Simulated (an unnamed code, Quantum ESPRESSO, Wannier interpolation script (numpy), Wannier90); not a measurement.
# Do two codes agree on the Hall response of FeO?, part 2 of 2

Aim: run one cell of FeO through two programs and see how far the Hall conductivities agree.

unnamed code, and Quantum ESPRESSO with Wannier90; PBEsol, plane waves, spinors with spin–orbit coupling; Wannier interpolation.

So far. Step 4 (Interpolation on dense meshes): On the meshes from coarse to fine the spin Hall component z:xy at 300 K reads -80, -86 and -83 (hbar/e) S/cm. The last step changes it by about 4 %. Step 5 (The state with spin–orbit coupling, Quantum ESPRESSO): The run ends ferromagnetic, in the typed pattern.

The database entry behind the starting cell differs from later determinations by our own check (inexact against later determinations), so it need not match the best structure at ambient conditions.

### 7. The interface to Wannier90

Level of this step: PBEsol plane-wave DFT on spinors with spin-orbit coupling, PseudoDojo norm-conserving fully relativistic potentials; Wannier functions (Quantum ESPRESSO).

Overlaps between neighbouring points give spreads and the position operator; the spin matrices serve the spin current.

The input, pw2wan.in:

```
&inputpp
  outdir = './tmp', prefix = 'w', seedname = 'w'
  write_mmn = .true., write_amn = .true., write_spn = .true., spn_formatted = .true., write_uHu = .true.
/
```

Command:

```bash
OMP_NUM_THREADS=1 mpirun -n 4 pw2wannier90.x -in pw2wan.in > pw2wannier90.out
```

The program printed:

```text
[excerpt: banner, timings and solver notes left out]
[banner, memory and clock lines left out]
     Reading nscf_save data
     ./tmp/w.save/
     IMPORTANT: XC functional enforced from input :
     Exchange-correlation= PBESOL
                           (   1   4  10   8   0   0   0)
     Any further DFT definition will be discarded
     Please, verify this is what you really want
     Check: negative core charge=   -0.000001
     Reading collected, re-writing distributed wavefunctions
      Spin CASE ( non-collinear )
  Wannier mode is: standalone
  -----------------
[...]
Projections:
    0.000000    0.000000    0.000000  0  1  1    1.000000
    0.000000    0.000000    0.000000  0  1  1    1.000000
[... cut ...]
  ---------------
  Number of local k points =      216
  MMN calculated
  ------------------
  *** Compute  Spin
  ------------------
  Number of local k points =      216
  SPIN calculated
  ----------------
  *** Compute Orb
  ----------------
  *** Compute  uHu
  Number of local k points =      216
  uHu calculated
  *** SHC terms are not computed
  ----------------
  *** Write bands
  ----------------
  *** Plot info is not printed
  *** Parity info is not printed
  ------------
  *** Stop pp
  ------------
     Internal routines:
     Internal routines:
```

### 8. Wannier90

The subspace is chosen for smoothness across the zone with the frozen states kept; with no localisation steps the functions are the projections of the trial orbitals on that subspace.

The input, w.win:

```
num_wann = 20
num_bands = 32
exclude_bands = 1-8
dis_win_max = 35.12
dis_froz_max = 15.11
dis_num_iter = 100
dis_conv_tol = 1e-7
dis_mix_ratio = 0.8
num_iter = 0
conv_tol = 1e-6
conv_window = 4
num_print_cycles = 50
guiding_centres = true
spinors = true
spn_formatted = true
write_u_matrices = true
begin projections
f=0.000000,0.000000,0.000000:s;d
f=0.500000,0.500000,0.500000:s;p
end projections
begin unit_cell_cart
ang
 0.00000000 2.15540000 2.15540000
 2.15540000 0.00000000 2.15540000
 2.15540000 2.15540000 0.00000000
end unit_cell_cart
begin atoms_frac
Fe 0.00000000 0.00000000 0.00000000
O 0.50000000 0.50000000 0.50000000
end atoms_frac
mp_grid = 6 6 6
begin kpoints
 0.0000000000 0.0000000000 0.0000000000
 0.0000000000 0.0000000000 0.1666666667
 0.0000000000 0.0000000000 0.3333333333
 ... (the rest of the uniform mesh)
end kpoints
```

Command:

```bash
OMP_NUM_THREADS=1 mpirun -n 4 wannier90.x w > wannier90.out
```

The program printed:

```text
[excerpt: banners, tables of k-points and intermediate centres left out]
                                    SYSTEM
                                    ------
                              Lattice Vectors (Ang)
                    a_1     0.000000   2.155400   2.155400
                    a_2     2.155400   0.000000   2.155400
                    a_3     2.155400   2.155400   0.000000
                   Unit Cell Volume:      20.02690  (Ang^3)
                        Reciprocal-Space Vectors (Ang^-1)
                    b_1    -1.457545   1.457545   1.457545
[...]
 All done: wannier90 exiting
```

Read from the output:

| Property | Result |
| --- | --- |
| gauge-invariant spread | 12.40 Å² |
| diagonal spread | 1.04e-5 Å² |
| off-diagonal spread | 2.977 Å² |
| total spread | 15.38 Å² |

Interpolated by postw90 (geninterp) along a path through the zone, the model misses the run's bands near the Fermi energy by 6.2 meV r.m.s. (32 meV at most).

### 9. Sums over the zone

The same sums are made on Wannier90's model.

A script takes Wannier90's subspace and gauge as they are, with no iterations of its own, and reads the exact spin matrices. Pairs of states closer than 0.02 eV are damped in the spin and orbital sums (the key broadening serves the optics alone). Meshes are rounded to multiples of the Wannier mesh, and the results are averaged over the point group, which imposes its zeros and equalities. Vectors are given as (σ_yz, σ_zx, σ_xy). The axis is that of the majority spin, which the programs print as a positive magnetization (up less down electrons); the magnetic moment of electrons points against their spin, so papers that count along it give the other sign.

The input, berry.in:

```
seed = w
model = wannier90
reduce_mesh = true
fermi_energy = 14.56615
temperature = 300
threads = 4
electrons = 14
moments = 0.000 -0.000 3.454  0.000 -0.000 0.323
meshes = 42 42 42  84 84 84  126 126 126
outer_window = -6.41 35.12
frozen_window = -6.41 15.11
broadening = 0.05
plane = -0.5 -0.5 -0.0  1 0 0  0 1 0
plane_points = 61
node_window = 0.2
node_mesh = 14
```

Command:

```bash
python berry.py berry.in
```

The program printed:

```text
Wannier interpolation of Berry-phase quantities

 bands 32, functions 20, k-points 216 (6 6 6), neighbours 8
 states in the outer window: 27 to 31; frozen: 14 to 19
 subspace: Omega_I = 12.4039 A^2 [...]; least singular value of the projections 3.37e-01; [...]; share on the trial orbitals 0.9940
 total spread 15.3809 A^2
   n      centre (A)                     spread (A^2)
   1    0.0000    0.0000    0.0000     2.0005
   2    0.0000    0.0000    0.0000     2.0764
   3    0.0000    0.0000    0.0000     0.4757
   4    0.0000    0.0000    0.0000     0.4988
   5    0.0000    0.0000    0.0000     0.5251
   6    0.0000    0.0000    0.0000     0.6537
[...]
sums are averaged over 16 operations of the point group (8 with time reversal)
 Fermi level of the model for 14 electrons at 300 K: 14.5586 eV (-8 meV from the typed one)
 model ready after 7 s

 anomalous Hall conductivity at the Fermi level (S/cm)
   mesh            T = 0: yz          zx          xy    |  T: yz          zx          xy       seconds   points summed
   42   42   42          0.0         0.0      -179.5  |         0.0         0.0      -181.5      13.6     74088
   84   84   84          0.0         0.0      -237.9  |         0.0         0.0      -222.3       9.5     52704
  126  126  126          0.0         0.0      -180.7  |         0.0         0.0      -215.3      28.3    156816
 mesh 42 42 42: spin Hall z:xy x:yz y:zx     -83.2       7.3      14.5; orbital    -297.2    -279.1    -295.1; Nernst   0.000   0.000   0.589
 mesh 84 84 84: spin Hall z:xy x:yz y:zx     -88.6       7.3      14.9; orbital    -300.6    -270.5    -283.2; Nernst   0.000   0.000  -0.605
 mesh 126 126 126: spin Hall z:xy x:yz y:zx     -86.1       7.1      14.8; orbital    -299.3    -275.5    -287.6; Nernst   0.000   0.000  -0.222
 largest part removed by the averaging on the shifted mesh 42 42 42 (noise of model and mesh): ahc 7, shc 5, ohc 14

 at the Fermi level, T = 300 K: states below 14.000, density of states 1.267 /eV a cell
 anomalous Nernst conductivity yz zx xy (A/(m K)):     0.000     0.000    -0.222
 plasma energies xx yy zz (eV):    4.320    4.320    4.242
 spin moment of the model (muB):    0.000    0.000    3.997
 orbital moment about the atoms (muB):   0.0000   0.0000   0.0768
 spin Hall conductivity ((hbar/e) S/cm); rows current, columns field
   x         0.0        0.0        0.0
             0.0        0.0        7.1
             0.0      -14.8        0.0
   y         0.0        0.0       -7.1
             0.0        0.0        0.0
            14.8        0.0        0.0
   z         0.0      -86.1        0.0
            86.1        0.0        0.0
             0.0        0.0        0.0
 orbital (atom-centred) Hall conductivity ((hbar/e) S/cm); rows current, columns field
   x         0.0        0.0        0.0
             0.0        0.0     -275.5
             0.0      287.6        0.0
   y         0.0        0.0      275.5
             0.0        0.0        0.0
          -287.6        0.0        0.0
   z         0.0     -299.3        0.0
           299.3        0.0        0.0
             0.0        0.0        0.0
[...]
curvature map on 61 x 61 points: largest |Omega| x y z (A^2)      247.6      247.6      197.5

 touching points of neighbouring bands within 0.2 eV: 40 found (5 s; the search isn't exhaustive)
    k (fractional)              lower band  E-EF (eV)  Chern number
   0.0070   0.0070   0.0010       18       0.164 line or unresolved
   0.0471  -0.1521  -0.1050       15      -0.110 line or unresolved
  -0.1521   0.0471  -0.1050       15      -0.110 line or unresolved
  -0.3254  -0.3254  -0.3294       15       0.112 line or unresolved
   0.3254   0.3254   0.3294       15       0.112 line or unresolved
   0.0040  -0.3254   0.0000       15       0.112 line or unresolved
  -0.3254   0.0040   0.0000       15       0.112 line or unresolved
   0.0040   0.0040   0.3294       15       0.112 line or unresolved
  -0.0040  -0.0040  -0.3294       15       0.112 line or unresolved
  -0.4172   0.2518  -0.1654       14      -0.005 line or unresolved
   0.2518  -0.4172  -0.1654       14      -0.005 line or unresolved
  -0.2499   0.4992   0.2493       14      -0.046 line or unresolved
   0.4992  -0.2499   0.2493       14      -0.046 line or unresolved
  -0.4989  -0.2499   0.2512       14      -0.046 line or unresolved
  -0.2499  -0.4989   0.2512       14      -0.046 line or unresolved
   0.2544   0.3907  -0.3550       14       0.032 line or unresolved
   0.3907   0.2544  -0.3550       14       0.032 line or unresolved
  -0.3645   0.2582  -0.1063       14       0.081 line or unresolved
   0.2582  -0.3644  -0.1062       14       0.081 line or unresolved
  -0.2499   0.4923   0.2424       14      -0.046 line or unresolved
   0.4923  -0.2499   0.2424       14      -0.046 line or unresolved
   0.2506   0.4415  -0.3079       14      -0.028 line or unresolved
   0.4415   0.2506  -0.3079       14      -0.028 line or unresolved
  -0.2499  -0.4831   0.2670       14      -0.045 line or unresolved
  -0.4831  -0.2499   0.2670       14      -0.045 line or unresolved
  -0.4864   0.2499  -0.2364       14      -0.045 line or unresolved
   0.2499  -0.4864  -0.2364       14      -0.045 line or unresolved
  -0.4772  -0.2499   0.2728       14      -0.043 line or unresolved
  -0.2499  -0.4772   0.2728       14      -0.043 line or unresolved
   0.2502   0.4542  -0.2956       14      -0.035 line or unresolved
   0.4542   0.2502  -0.2956       14      -0.035 line or unresolved
  -0.4612   0.2501  -0.2111       14      -0.039 line or unresolved
   0.2501  -0.4612  -0.2111       14      -0.039 line or unresolved
   0.2499   0.4987  -0.2514       14      -0.046 line or unresolved
   0.4987   0.2499  -0.2514       14      -0.046 line or unresolved
  -0.2545   0.3895   0.1350       14       0.034 line or unresolved
   0.3895  -0.2545   0.1350       14       0.034 line or unresolved
  -0.4928   0.2499  -0.2429       14      -0.046 line or unresolved
   0.2499  -0.4928  -0.2429       14      -0.046 line or unresolved
  -0.2499  -0.4916   0.2584       14      -0.045 line or unresolved

 done after 66 s
```

The job ended after 66 s (4 threads; peak memory 0.36 GiB; 3.9 min of CPU time).

The model follows the run's bands within 0.54 eV of the Fermi energy to 6.2 meV r.m.s. and 32 meV at worst, inside the 50 and 400 meV that were set as limits.

On the meshes from coarse to fine the Hall conductivity along the spin axis at 300 K reads -182, -222 and -215 S/cm. The last step changes it by about 3 %.

On the meshes from coarse to fine the spin Hall component z:xy at 300 K reads -83, -89 and -86 (hbar/e) S/cm. The last step changes it by about 3 %, so at the Fermi energy the sum has settled for this model.

### 10. Side by side

Potentials: norm-conserving in the unnamed code, norm-conserving in Quantum ESPRESSO (the same PseudoDojo files). Cutoffs 980 and 1047.6 eV, self-consistent meshes 8×8×8 and 8×8×8, smearing 0.05 and 0.05 eV.

| quantity | unnamed code | Quantum ESPRESSO |
| --- | --- | --- |
| Hall conductivity along the spin axis (S/cm) | -197 | -215 |
| spin Hall conductivity ((hbar/e) S/cm) | -83 | -86 |
| miss along the path near the Fermi energy, r.m.s. (eV) | 0.007398 | 0.0062 |

The runs together. Anomalous Hall conductivity against shift of the Fermi energy, zero at the neutral filling:

```
shift of the Fermi energy (eV)  unnamed (S/cm)  Quantum ESPRESSO (S/cm)
                         -1.50           -1.3                     -0.9
                         -1.40           -3.7                     -2.5
                         -1.35           -2.3                     -3.7
                         -1.25           -2.3                     -2.9
                         -1.20           -2.8                     -1.9
                         -1.10           -7.7                      0.1
                         -1.00            0.7                     -4.2
                         -0.95            2.5                     -7.2
                         -0.85           -3.8                     -5.7
                         -0.75           14.1                      8.9
                         -0.70           18.3                      5.8
                         -0.60          -80.3                    -87.5
                         -0.55           -143                     -135
                         -0.45           -208                     -189
                         -0.35           -209                     -193
                         -0.30           -199                     -186
                         -0.20           -172                     -161
                         -0.10           -154                     -154
                         -0.05           -190                     -206
                          0.00           -197                     -215
                          0.05           -165                     -184
                          0.10           -108                     -139
                          0.20           -117                     -170
                          0.30           -378                     -401
                          0.35           -474                     -496
                          0.45           -586                     -590
                          0.55           -448                     -465
                          0.60           -342                     -350
                          0.70           -144                     -160
                          0.75          -79.6                     -100
                          0.85          -11.3                     -0.1
                          0.95           68.2                     76.3
                          1.00             81                     82.8
                          1.10           81.1                     84.7
                          1.20           77.1                     85.4
                          1.25           89.2                     85.1
                          1.35           39.2                      101
                          1.40           26.8                      111
                          1.50           25.1                     77.4
```

### 11. By hand

The volume an atom is 10.01 Å³, and its cube root, d = 2.16 Å, serves as a length scale. One conductance quantum over that length gives (e²/h)/d = 3.874×10⁻⁵ S / 2.16×10⁻⁸ cm = 1794 S/cm. The computed -215 S/cm is -0.12 of that. For a sample with a resistivity of 50 μΩ cm (σ = 2×10⁴ S/cm, a value assumed for the example) the Hall angle would be -215/20000 = -1.1 %.

### 12. Outcome

| Property | Result |
| --- | --- |
| Hall conductivity along the spin axis, the unnamed code | -197 S/cm |
| Hall conductivity along the spin axis, Quantum ESPRESSO | -215 S/cm |
| spin Hall conductivity, the unnamed code | -83 (hbar/e) S/cm |
| spin Hall conductivity, Quantum ESPRESSO | -86 (hbar/e) S/cm |

**Reading.** The Hall conductivities, -197 and -215, differ by 8.4 % of the larger, about the size of the last mesh step (13). The spin Hall conductivities, -83 and -86, differ by 3.5 % of the larger. A shift of the Fermi energy by ±0.1 eV moves the largest component of the unnamed-code model between -197 and -108 S/cm, so doping, disorder or another functional can change it much. Leaving out the off-diagonal position elements (the tight-binding limit) moves the Hall vector by 2.0 %. Over the scan the two curves (xy) lie furthest apart at a shift of 1.40 eV (26.8 against 111), which is 14 % of the larger curve's peak. Both models are summed by one script on like meshes, so this tests the states and the Wannier functions, not the sum. The spin operators differ too: projected for the unnamed code, exact for Quantum ESPRESSO. postw90, at 0 K, on coarse meshes and at the typed Fermi energy, gives a Hall vector of (0, 0, -208) S/cm on 30×30×30 and a spin Hall component z:xy of -64.9 on 30×30×30; sums at 0 K on such meshes scatter, so these are rough checks. The self-consistent runs give net moments of 4.00 and 4.00 μB a cell. In the results only the spin Hall component with the spin along the moments is given; where spin–orbit splittings are small, it also hangs on the damping of close pairs (0.02 eV here). Only the intrinsic part is computed; wherever there are carriers, scattering adds side-jump and skew parts of either sign. The typed magnetic state was kept; it was not shown to be the lowest, and a real sample may order otherwise. Without a Hubbard U, semilocal functionals describe the d shells of such compounds poorly.

[Logs and program files are shortened in this print: banners, set-up blocks, solver, clock and traceback lines can be left out without a mark of their own.]

[Logs are printed without paths, hosts, clocks, repeated set-up lines and the standing remarks that a program may print on its own settings, such as how far it seeks lower states.]

[Hosts, paths, dates, database ids (printed as entryN), source tags and the programs' standing remarks are cut or masked in the printed files.]

[Where a cell is said to come from a database of computed structures, the database is the Materials Project.]

[Lattice constants of own cells that a recipe calls measured were typed without a cited source.]

[This study's Quantum ESPRESSO runs used version 7.5.]
